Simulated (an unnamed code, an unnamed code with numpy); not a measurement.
## Carriers in AlAs

Wanted: the gap, valleys, effective masses and constant-relaxation-time transport of AlAs.

Method: DFT PBE, scalar-relativistic, plane waves, PAW, in the unnamed code.

Most raw output is cut from this account.

## (1) Set-up

The structure is cubic, space group F-43m (No. 216). Conventional cell: a = 5.661 Å, b = 5.661 Å, c = 5.661 Å, α = 90.00°, β = 90.00°, γ = 90.00°. Nearest to Al lie 4 As at 2.45 Å. Nearest to As lie 4 Al at 2.45 Å. Farther neighbours are not listed.

## (2) A first look on a coarse mesh

A cheap first run: it tells metal from semiconductor and sets the mesh and the occupations of what follows.

Contents of input.yaml:

```yaml
crystal:
  lattice:
    - [0.0, 2.8304, 2.8304]
    - [2.8304, 0.0, 2.8304]
    - [2.8304, 2.8304, 0.0]
  atoms:
    - { symbol: Al, position: [0.0, 0.0, 0.0] }
    - { symbol: As, position: [0.75, 0.75, 0.75] }
kpoints:
  mp_grid: { grid: [6, 6, 6] }
hamiltonian:
  xc: pbe
scf:
  occupations: { method: gaussian, width: 0.05 }
output:
  forces: true
  stress: true
  eigenvalues: true
```

Started as:

```
$ dft run input.yaml --threads 8 --pin off --max-ram 16384MiB --backend cpu --events-out ev --progress --plain --runs-dir out
```

The job ended after 0.29 s (8 threads of Arm Neoverse V2, shared host; peak memory 0.31 GiB).

Numbers from this step:

| Item | Value |
| --- | --- |
| free energy | -5394.5912 eV |
| pressure | 2.603 GPa |
| energy per atom | -2697.2956 eV |
| volume per atom | 22.67 Å³/atom |
| VBM k | 0, 0, 0 |
| CBM k | 0, -0.5, -0.5 |
| gap on the ground-state mesh | 1.442 eV |
| direct gap on the ground-state mesh | 2.053 eV |

The cell starts compressed (2.6 GPa), and the mesh shows a gap of 1.44 eV.

## (3) The cell as tabulated

The cell keeps its given size, so that the results do not carry the functional's error in volume. Symmetry or small forces leave the ions in place.

input.yaml, the sections that differ from step 2:

```yaml
kpoints:
  mp_grid: { grid: [8, 8, 8] }
scf:
  occupations: { method: gaussian, width: 0.02 }
output:
  forces: true
  stress: true
  eigenvalues: true
  populations: true
  write_density: true
  write_potential: true
  elf: true
  volumetric_format: npy
# crystal, hamiltonian: as in step 2
```

Elapsed: 0.44 s, on 8 threads; peak memory 0.34 GiB.

This step gave:

```yaml
free_energy: -5394.6016 eV
pressure: 2.587 GPa
energy_per_atom: -2697.3008 eV
gap_on_the_ground_state_mesh: 1.445 eV
direct_gap_on_the_ground_state_mesh: 2.054 eV
```

Valence density in the ac plane of a cell with a along [110], b along [-110] and c along [001] of the cube at fractional y = 0.000, with atoms of Al and As within 0.2 Å of it. It is the smooth field of the valence electrons, not physical close to the nuclei.

Ten steps, logarithmic in the rise over the least value, from '0' (0 e/Å³) to '9' (23 e/Å³), each cell a mean:
```
0000000000000000000000
0000000000000000000000
1000000000110000000001
0000000000000000000000
0000000000000000000000
0000000000000000000000
0000000000000000000000
0000111000000001110000
0001222100000012221000
0012465310000124653100
0013798521000137985210
0123799521101237995211
1122465321111224653211
0112222221001122222210
0011111111000111111110
```
Columns run along a (8.0 Å), rows up along c (5.7 Å), edges of the conventional cell, whose origin can differ from the input's. Atoms in or near the plane, at fractional coordinates: Al at (0.50, 0.00), Al at (0.00, 0.00), As at (0.75, 0.25), As at (0.25, 0.25).

Electrostatic potential energy in the ac plane of a cell with a along [110], b along [-110] and c along [001] of the cube at fractional y = 0.000, with atoms of Al and As within 0.2 Å of it. With pseudopotentials it is smooth inside the atoms' cores, unlike the true potential.

Ten even steps from '_' (-10 eV) to '@' (11 eV), each cell a mean:
```
==__..**%%@@@@%%==__::==__..**%%@@@@%%==__::
____==##@@@@@@%%**::______==##@@@@@@%%**::__
==++##%%@@@@@@@@%%**++==++##%%@@@@@@@@%%**++
%%%%@@@@@@@@@@@@@@%%%%%%%%@@@@@@@@@@@@@@%%%%
@@@@@@@@@@@@@@@@@@@@@@@@@@@@@@@@@@@@@@@@@@@@
@@@@@@@@@@@@@@@@@@@@@@@@@@@@@@@@@@@@@@@@@@@@
@@@@@@@@@@@@@@@@@@@@@@@@@@@@@@@@@@@@@@@@@@@@
@@@@@@@@%%%%%%@@@@@@@@@@@@@@@@%%%%%%@@@@@@@@
@@@@@@##==::--**%%@@@@@@@@@@##==::--**%%@@@@
@@@@%%--..==::..**@@@@@@@@%%--..==::..**@@@@
@@%%**..**@@@@..==%%@@@@%%**..**@@@@..==%%@@
####**..**@@@@..--########**..**@@@@..--####
..--++--..==--..++==::..--++--..==--..++==::
..__--**==::--++++____..__--**==::--++++____
++....**%%%%%%##==__==++....**%%%%%%##==__==
```
Columns run along a (8.0 Å; values clipped at the 3rd and 97th percentile), rows up along c (5.7 Å), edges of the conventional cell, whose origin can differ from the input's. Atoms in or near the plane, at fractional coordinates: Al at (0.50, 0.00), Al at (0.00, 0.00), As at (0.75, 0.25), As at (0.25, 0.25).

ELF in the ac plane of a cell with a along [110], b along [-110] and c along [001] of the cube at fractional y = 0.000, with atoms of Al and As within 0.2 Å of it. It is the smooth field of the valence electrons, not physical close to the nuclei.

Ten even steps from '0' (0.02) to '9' (0.89), each cell a mean:
```
0034434441000344344410
1222101122112221011221
4321000013443210000134
3210000012232100000122
1000000000110000000001
0000000000000000000000
0001233100000012331000
0013566420000135664200
0135777642001357776420
0256655664102566556641
2476422576324764225763
4787422688547874226885
4898645899548986458995
1599877998215998779982
1168777883011687778830
```
Columns run along a (8.0 Å), rows up along c (5.7 Å), edges of the conventional cell, whose origin can differ from the input's. Atoms in or near the plane, at fractional coordinates: Al at (0.50, 0.00), Al at (0.00, 0.00), As at (0.75, 0.25), As at (0.25, 0.25).

## (4) Band mesh and path

A mesh of 16×16×16 points at fixed density shows where the extrema lie and feeds the interpolation.

input.yaml, the sections that differ from step 3:

```yaml
kpoints:
  mp_grid: { grid: [8, 8, 8] }
  band_path:
    path:
      - [[0.0, 0.0, 0.0], [-0.5, -0.5, 0.0], [-0.375, -0.375, 0.25]]
      - [[-0.375, 0.0, 0.375], [0.0, 0.0, 0.0], [0.0, 0.0, 0.5], [-0.5, -0.25, 0.25], [-0.5, -0.5, 0.0]]
    npoints: 8
scf:
  occupations: { method: gaussian, width: 0.01 }
  n_extra_bands: 8
output:
  eigenvalues: true
  boltztrap: { nscf_kmesh: [16, 16, 16] }
checkpoint:
  read: start.run
  write: ck
  compress: false
  write_wavefunctions: false
  write_every: 100000
# crystal, hamiltonian: as in step 3
```

Run time: 1.2 s. Hardware: 8 threads; peak memory 0.34 GiB; 8.1 s of CPU time.

Electronic bands along the path, in eV, zero at the Fermi level of the run; v1 is the highest filled band, c1 the lowest empty one:

| point | v3 | v2 | v1 | c1 | c2 | c3 | c4 |
| --- | --- | --- | --- | --- | --- | --- | --- |
| Γ | -0.72 | -0.72 | -0.72 | 1.33 | 3.58 | 3.58 | 3.58 |
| halfway | -3.93 | -2.06 | -2.06 | 1.87 | 3.06 | 6.12 | 6.12 |
| X | -6.14 | -2.89 | -2.89 | 0.72 | 1.58 | 9.61 | 9.61 |
| halfway | -6.06 | -3.43 | -2.79 | 1.08 | 2.31 | 8.81 | 8.87 |
| U | -5.88 | -4.12 | -2.52 | 1.52 | 4.26 | 7.46 | 7.61 |
| jump to K | -5.88 | -4.12 | -2.52 | 1.52 | 4.26 | 7.46 | 7.61 |
| halfway | -4.40 | -2.71 | -1.18 | 2.99 | 4.25 | 4.47 | 5.21 |
| Γ | -0.72 | -0.72 | -0.72 | 1.33 | 3.58 | 3.58 | 3.58 |
| halfway | -4.10 | -1.20 | -1.20 | 1.90 | 4.20 | 4.20 | 5.73 |
| L | -6.28 | -1.54 | -1.54 | 1.43 | 3.97 | 3.97 | 7.04 |
| halfway | -5.97 | -3.40 | -2.26 | 2.95 | 3.53 | 5.97 | 6.93 |
| W | -5.80 | -3.89 | -3.54 | 3.61 | 4.93 | 4.99 | 5.34 |
| halfway | -5.99 | -3.41 | -3.25 | 1.78 | 2.69 | 7.41 | 8.14 |
| X | -6.14 | -2.89 | -2.89 | 0.72 | 1.58 | 9.61 | 9.61 |

On this path the gap is indirect, 1.44 eV, with the valence top at Γ and the conduction bottom at X. The least direct gap is 2.05 eV.

## (5) Curvature at the band edges

The curvature is taken from levels at small steps around each extremum, in 13 directions and at two step lengths.

input.yaml, the sections that differ from step 4:

```yaml
kpoints:
  mp_grid: { grid: [8, 8, 8] }
output:
  eigenvalues: true
  eigenstates:
    kpoints:
      - [0.0, -0.5, -0.5]
      - [0.0, -0.496396223, -0.496396223]
      - [0.003603777, -0.5, -0.496396223]
      - [0.003603777, -0.496396223, -0.5]
      - [0.002548255, -0.497451745, -0.494903489]
      - [-0.002548255, -0.497451745, -0.5]
      - [0.002548255, -0.494903489, -0.497451745]
      - [-0.002548255, -0.5, -0.497451745]
      [... 204 more points cut here ...]
# crystal, hamiltonian, scf, checkpoint: as in step 4
```

It took 1.4 s on 8 threads; peak memory 0.34 GiB.

This step gave:

```yaml
gap: 1.445 eV
least_direct_gap_at_the_extrema: 2.054 eV
```

Principal masses from central differences at 0.008 and 0.03 1/Å; none where several bands meet, where no mass tensor could be fitted or where the gap at the point is too small for a parabola. Band extrema:

| band | point | k1 | k2 | k3 | valleys in the zone | degeneracy | E - E_VBM (eV) | direct gap there (eV) | m1 (m_e) | m2 (m_e) | m3 (m_e) | DOS mass of one valley (m_e) | conductivity mass (m_e) | non-parabolicity (1/eV) |
| --- | --- | --- | --- | --- | --- | --- | --- | --- | --- | --- | --- | --- | --- | --- |
| conduction | X | 0 | -0.5 | -0.5 | 3 | 1 | 1.445 | 3.611 | 0.238 | 0.238 | 0.849 | 0.364 | 0.314 | - |
| conduction | Γ | 0 | 0 | 0 | 1 | 1 | 2.054 | 2.054 | 0.114 | 0.114 | 0.114 | 0.114 | 0.114 | 0.63 |
| conduction | L | 0 | 0 | -0.5 | 4 | 1 | 2.149 | 2.97 | 0.144 | 0.144 | 1.66 | 0.325 | 0.207 | - |
| valence | Γ | 0 | 0 | 0 | 1 | 3 | 0 | 2.054 | - | - | - | - | - | - |

Cartesian directions of the cell. Directional masses, by row:

| band | point | branch from the edge | offset from the edge (eV) | m along 100 (m_e) | m along 010 (m_e) | m along 001 (m_e) | m along 110 (m_e) | m along 101 (m_e) | m along 011 (m_e) | m along 111 (m_e) |
| --- | --- | --- | --- | --- | --- | --- | --- | --- | --- | --- |
| conduction | X | 1 | 0 | 0.847 | 0.238 | 0.238 | 0.372 | 0.372 | 0.239 | 0.314 |
| conduction | Γ | 1 | 0 | 0.114 | 0.114 | 0.114 | 0.114 | 0.114 | 0.114 | 0.114 |
| conduction | L | 1 | 0 | 0.207 | 0.207 | 0.207 | 0.368 | 0.144 | 0.144 | 0.16 |
| valence | Γ | 1 | 0 | 0.481 | 0.481 | 0.481 | 5.13 | 5.13 | 5.13 | 1.22 |
| valence | Γ | 2 | 0 | 0.481 | 0.481 | 0.481 | 0.481 | 0.481 | 0.481 | 1.22 |
| valence | Γ | 3 | 0 | 0.12 | 0.12 | 0.12 | 0.0977 | 0.0977 | 0.0977 | 0.092 |

Band alignment, in eV, zero at the valence-band maximum:

|  | energy (eV) |
| --- | --- |
| conduction X | 1.45 |
| conduction Γ | 2.05 |
| conduction L | 2.15 |
| valence Γ | 0.00 |
| valence Γ | 0.00 |
| valence Γ | 0.00 |

The refined gap is 1.445 eV, within a few meV of the value on the ground-state mesh. The valence top is threefold here, which spin–orbit coupling would split.

## (6) Transport from the interpolated bands

The bands are interpolated by star functions and summed on a fine mesh. With rigid bands and one relaxation time τ, the Seebeck coefficient is free of τ and the conductivities scale with it.

This step: DFT PBE, scalar-relativistic, plane waves, PAW (unnamed code with numpy post-processing).

This step gave:

* hole density-of-states mass at 300 K: 1.81 m_e, all valleys
* electron density-of-states mass at 300 K: 0.766 m_e, all valleys; rough where light
* gap used: 1.445 eV

Rigid bands, constant relaxation time; rows that the mesh does not resolve are left out; x, y and z agree. Transport, by row, the first 40 of 48 rows:

| T (K) | doping (cm^-3, + holes) | mu - E_VBM (eV) | S x (uV/K) | sigma/tau x (1/(Ω m s)) | kappa_e/tau x (W/(m K s)) | S² sigma/tau x (W/(m K² s)) | R_H, B along z (cm³/C) | Lorenz number (1e-8 V²/K²) | conductivity mass (m_e) | minority/majority carriers | mean S with tau ~ 1/DOS (uV/K) |
| --- | --- | --- | --- | --- | --- | --- | --- | --- | --- | --- | --- |
| 300 | -1.00e21 | 1.843 | -29.5 | 6.46e19 | 4.72e14 | 5.61e10 | -0.00442 | 2.43 | 0.436 | 6.60e-33 | -12.4 |
| 300 | -3.00e20 | 1.64 | -53.9 | 2.21e19 | 1.55e14 | 6.42e10 | -0.0178 | 2.33 | 0.382 | 5.70e-29 | -27.9 |
| 300 | -1.00e20 | 1.538 | -99.9 | 8.03e18 | 5.15e13 | 8.02e10 | -0.0555 | 2.14 | 0.351 | 8.80e-27 | -64.3 |
| 300 | -3.00e19 | 1.475 | -178.6 | 2.50e18 | 1.46e13 | 7.97e10 | -0.187 | 1.95 | 0.338 | 3.40e-25 | -136.5 |
| 300 | -1.00e19 | 1.437 | -264.8 | 8.41e17 | 4.73e12 | 5.90e10 | -0.563 | 1.87 | 0.335 | 4.50e-24 | -219 |
| 300 | -3.00e18 | 1.402 | -365.4 | 2.53e17 | 1.40e12 | 3.38e10 | -1.88 | 1.84 | 0.334 | 5.80e-23 | -317.6 |
| 300 | -1.00e18 | 1.372 | -459.1 | 8.44e16 | 4.65e11 | 1.78e10 | -5.64 | 1.83 | 0.334 | 5.40e-22 | -410.8 |
| 300 | -1.00e17 | 1.312 | -657.1 | 8.45e15 | 4.64e10 | 3.65e9 | -56.4 | 1.83 | 0.334 | 5.50e-20 | -608.5 |
| 300 | 1.00e17 | 0.1659 | 794.2 | 5.69e15 | 2.96e10 | 3.59e9 | 64.4 | 1.74 | 0.495 | 5.50e-20 | 733.3 |
| 300 | 1.00e18 | 0.1062 | 595.8 | 5.70e16 | 2.96e11 | 2.02e10 | 6.43 | 1.73 | 0.495 | 5.50e-22 | 535.2 |
| 300 | 3.00e18 | 0.0776 | 501.3 | 1.71e17 | 8.90e11 | 4.30e10 | 2.14 | 1.73 | 0.494 | 6.00e-23 | 441.2 |
| 300 | 1.00e19 | 0.0456 | 398.1 | 5.72e17 | 2.97e12 | 9.07e10 | 0.638 | 1.73 | 0.492 | 5.20e-24 | 340 |
| 300 | 3.00e19 | 0.0147 | 304.7 | 1.73e18 | 8.94e12 | 1.61e11 | 0.209 | 1.72 | 0.488 | 5.30e-25 | 252.2 |
| 300 | 1.00e20 | -0.0243 | 204.3 | 5.87e18 | 3.04e13 | 2.45e11 | 0.0601 | 1.73 | 0.48 | 3.50e-26 | 167.7 |
| 300 | 3.00e20 | -0.0742 | 117.4 | 1.76e19 | 9.96e13 | 2.43e11 | 0.0187 | 1.88 | 0.48 | 1.70e-27 | 97.2 |
| 300 | 1.00e21 | -0.1795 | 52.2 | 5.33e19 | 3.72e14 | 1.45e11 | 0.0051 | 2.32 | 0.528 | 8.70e-30 | 30.2 |
| 600 | -1.00e21 | 1.835 | -59.3 | 6.45e19 | 9.31e14 | 2.27e11 | -0.00436 | 2.41 | 0.437 | 7.40e-17 | -26.5 |
| 600 | -3.00e20 | 1.627 | -103.8 | 2.16e19 | 2.85e14 | 2.33e11 | -0.0174 | 2.2 | 0.391 | 1.40e-14 | -60.8 |
| 600 | -1.00e20 | 1.513 | -171.2 | 7.67e18 | 9.26e13 | 2.25e11 | -0.0544 | 2.01 | 0.367 | 3.70e-13 | -122.3 |
| 600 | -3.00e19 | 1.429 | -263.5 | 2.36e18 | 2.70e13 | 1.64e11 | -0.184 | 1.91 | 0.358 | 6.40e-12 | -211.6 |
| 600 | -1.00e19 | 1.365 | -354.7 | 7.94e17 | 8.92e12 | 1.00e11 | -0.553 | 1.87 | 0.355 | 6.60e-11 | -301.7 |
| 600 | -3.00e18 | 1.3 | -457.2 | 2.39e17 | 2.67e12 | 5.00e10 | -1.85 | 1.86 | 0.354 | 7.70e-10 | -403.7 |
| 600 | -1.00e18 | 1.243 | -551.5 | 7.97e16 | 8.87e11 | 2.43e10 | -5.54 | 1.85 | 0.353 | 7.00e-9 | -497.9 |
| 600 | -1.00e17 | 1.123 | -749.8 | 7.98e15 | 8.87e10 | 4.48e9 | -55.4 | 1.85 | 0.353 | 7.00e-7 | -696.1 |
| 600 | 1.00e17 | 0.3911 | 868.6 | 5.66e15 | 5.63e10 | 4.27e9 | 56.8 | 1.66 | 0.498 | 7.10e-7 | 828.2 |
| 600 | 1.00e18 | 0.272 | 670.2 | 5.66e16 | 5.62e11 | 2.54e10 | 5.68 | 1.66 | 0.498 | 7.00e-9 | 629.9 |
| 600 | 3.00e18 | 0.215 | 575.5 | 1.70e17 | 1.69e12 | 5.62e10 | 1.89 | 1.66 | 0.498 | 7.80e-10 | 535.4 |
| 600 | 1.00e19 | 0.1521 | 471.9 | 5.66e17 | 5.64e12 | 1.26e11 | 0.567 | 1.66 | 0.498 | 6.90e-11 | 432.1 |
| 600 | 3.00e19 | 0.0936 | 377.6 | 1.70e18 | 1.70e13 | 2.42e11 | 0.188 | 1.67 | 0.498 | 7.50e-12 | 338.7 |
| 600 | 1.00e20 | 0.0255 | 275.1 | 5.64e18 | 5.78e13 | 4.27e11 | 0.0557 | 1.71 | 0.5 | 6.00e-13 | 238.8 |
| 600 | 3.00e20 | -0.0482 | 184.9 | 1.67e19 | 1.82e14 | 5.70e11 | 0.018 | 1.82 | 0.507 | 4.80e-14 | 151.8 |
| 600 | 1.00e21 | -0.1679 | 101.9 | 5.23e19 | 6.63e14 | 5.42e11 | 0.00506 | 2.11 | 0.539 | 1.40e-15 | 69.7 |
| 900 | -1.00e21 | 1.822 | -89.4 | 6.43e19 | 1.40e15 | 5.13e11 | -0.00428 | 2.42 | 0.438 | 2.30e-11 | -42.3 |
| 900 | -3.00e20 | 1.603 | -147.1 | 2.10e19 | 4.13e14 | 4.56e11 | -0.0168 | 2.18 | 0.402 | 1.30e-9 | -92.9 |
| 900 | -1.00e20 | 1.473 | -223.5 | 7.34e18 | 1.35e14 | 3.67e11 | -0.0527 | 2.04 | 0.384 | 2.10e-8 | -166 |
| 900 | -3.00e19 | 1.362 | -320.1 | 2.25e18 | 3.98e13 | 2.30e11 | -0.178 | 1.97 | 0.376 | 2.90e-7 | -261.1 |
| 900 | -1.00e19 | 1.271 | -412.6 | 7.53e17 | 1.32e13 | 1.28e11 | -0.536 | 1.95 | 0.374 | 2.80e-6 | -353.2 |
| 900 | -3.00e18 | 1.176 | -515.5 | 2.26e17 | 3.97e12 | 6.02e10 | -1.79 | 1.95 | 0.373 | 3.20e-5 | -456 |
| 900 | -1.00e18 | 1.091 | -609.6 | 7.55e16 | 1.38e12 | 2.81e10 | -5.37 | 2.02 | 0.373 | 2.90e-4 | -550.3 |
| 900 | -1.00e17 | 0.9138 | -767.2 | 7.92e15 | 6.88e11 | 4.66e9 | -49.6 | 9.66 | 0.366 | 0.027 | -736.4 |

Mean of the diagonal. The Seebeck coefficient by p-type doping:

| p-type doping (cm^-3) | 300 K (μV/K) | 600 K (μV/K) | 900 K (μV/K) |
| --- | --- | --- | --- |
| 1.0e17 | 794 | 869 | 840 |
| 1.0e18 | 596 | 670 | 718 |
| 3.0e18 | 501 | 576 | 624 |
| 1.0e19 | 398 | 472 | 520 |
| 3.0e19 | 305 | 378 | 426 |
| 1.0e20 | 204 | 275 | 323 |
| 3.0e20 | 117 | 185 | 232 |
| 1.0e21 | 52.2 | 102 | 142 |

Table of density of states by energy, zero at the valence-band maximum; read off at these points:

energy (eV), density of states (states/eV/cell) and a bar:
```
    -1.40       1.58 ##############################
    -1.20       1.60 ##############################
    -1.16       1.61 ##############################
    -1.00       1.48 ############################
    -0.80       1.42 ###########################
    -0.60       0.83 ###############
    -0.40       0.61 ###########
    -0.20       0.39 #######
     0.00       0.02 
     0.20       0.00 
     0.40       0.00 
     0.60       0.00 
     0.80       0.00 
     1.00       0.00 
     1.20       0.00 
     1.40       0.00 
     1.60       0.08 ##
     1.80       0.14 ###
     2.00       0.26 #####
     2.20       0.43 ########
     2.40       0.69 #############
     2.60       1.01 ###################
     2.80       1.26 ########################
     2.92       1.59 ##############################
```

Settings: bands on 16×16×16 points, 940 star functions (5 a point), sums on 99×99×99; no shift of the gap.

The thermal density-of-states mass of electrons, 0.77 mₑ, agrees with 0.76 mₑ from the curvature and the valley count.

## (7) Results

| Property | Result |
| --- | --- |
| gap | 1.445 eV, indirect |
| valence-band maximum | Γ |
| conduction-band minimum | X |
| electron masses (mₑ) | 0.238, 0.238, 0.849 |
| electron valleys | 3 |
| hole masses along [100], from the top branch down (mₑ) | 0.481, 0.481, 0.12 |
| hole masses along [111], from the top branch down (mₑ) | 1.22, 1.22, 0.092 |
| Seebeck coefficient at 300 K, n-type 1e19 cm⁻³ (x, y, z) | -265, -265, -265 µV/K |
| Seebeck coefficient at 300 K, p-type 1e19 cm⁻³ (x, y, z) | 398, 398, 398 µV/K |

AlAs has an indirect gap of 1.44 eV at this level, from Γ to X, with conductivity masses of 0.31 mₑ (from the curvature) for electrons and 0.49 mₑ (thermal average) for holes. The conduction valley is strongly anisotropic: its heaviest mass is 3.6 times its lightest. The valence top is 3-fold degenerate, so holes have several branches whose masses depend on direction. Spin–orbit coupling, left out here, would split a branch off, which lowers the hole density of states and the p-type Seebeck coefficient. At 1e20 cm⁻³ and 300 K the power factor over τ is larger for holes, by a factor of 3.1; equal relaxation times are assumed, which favours heavy bands. Between 1e17 and 1e18 cm⁻³ the Seebeck coefficient of holes falls by 198 µV/K, the (k/e) ln 10 = 198 µV/K a decade of a non-degenerate gas. Semilocal functionals usually give gaps that are too small, and light masses that are too light along with them. Spin–orbit coupling is left out, which can shift and split bands of the heavier elements. The cell is held at the given size, where this functional leaves a pressure of 2.6 GPa; gaps, masses and elastic constants belong to that cell.

[Launcher and loader lines and one remark on files are left out of these logs.]

[Logs are printed without paths, hosts, clocks, repeated set-up lines and the standing remarks that a program may print on its own settings, such as how far it seeks lower states.]

[Hosts, paths, dates, database ids (printed as entryN), source tags and the programs' standing remarks are cut or masked in the printed files.]
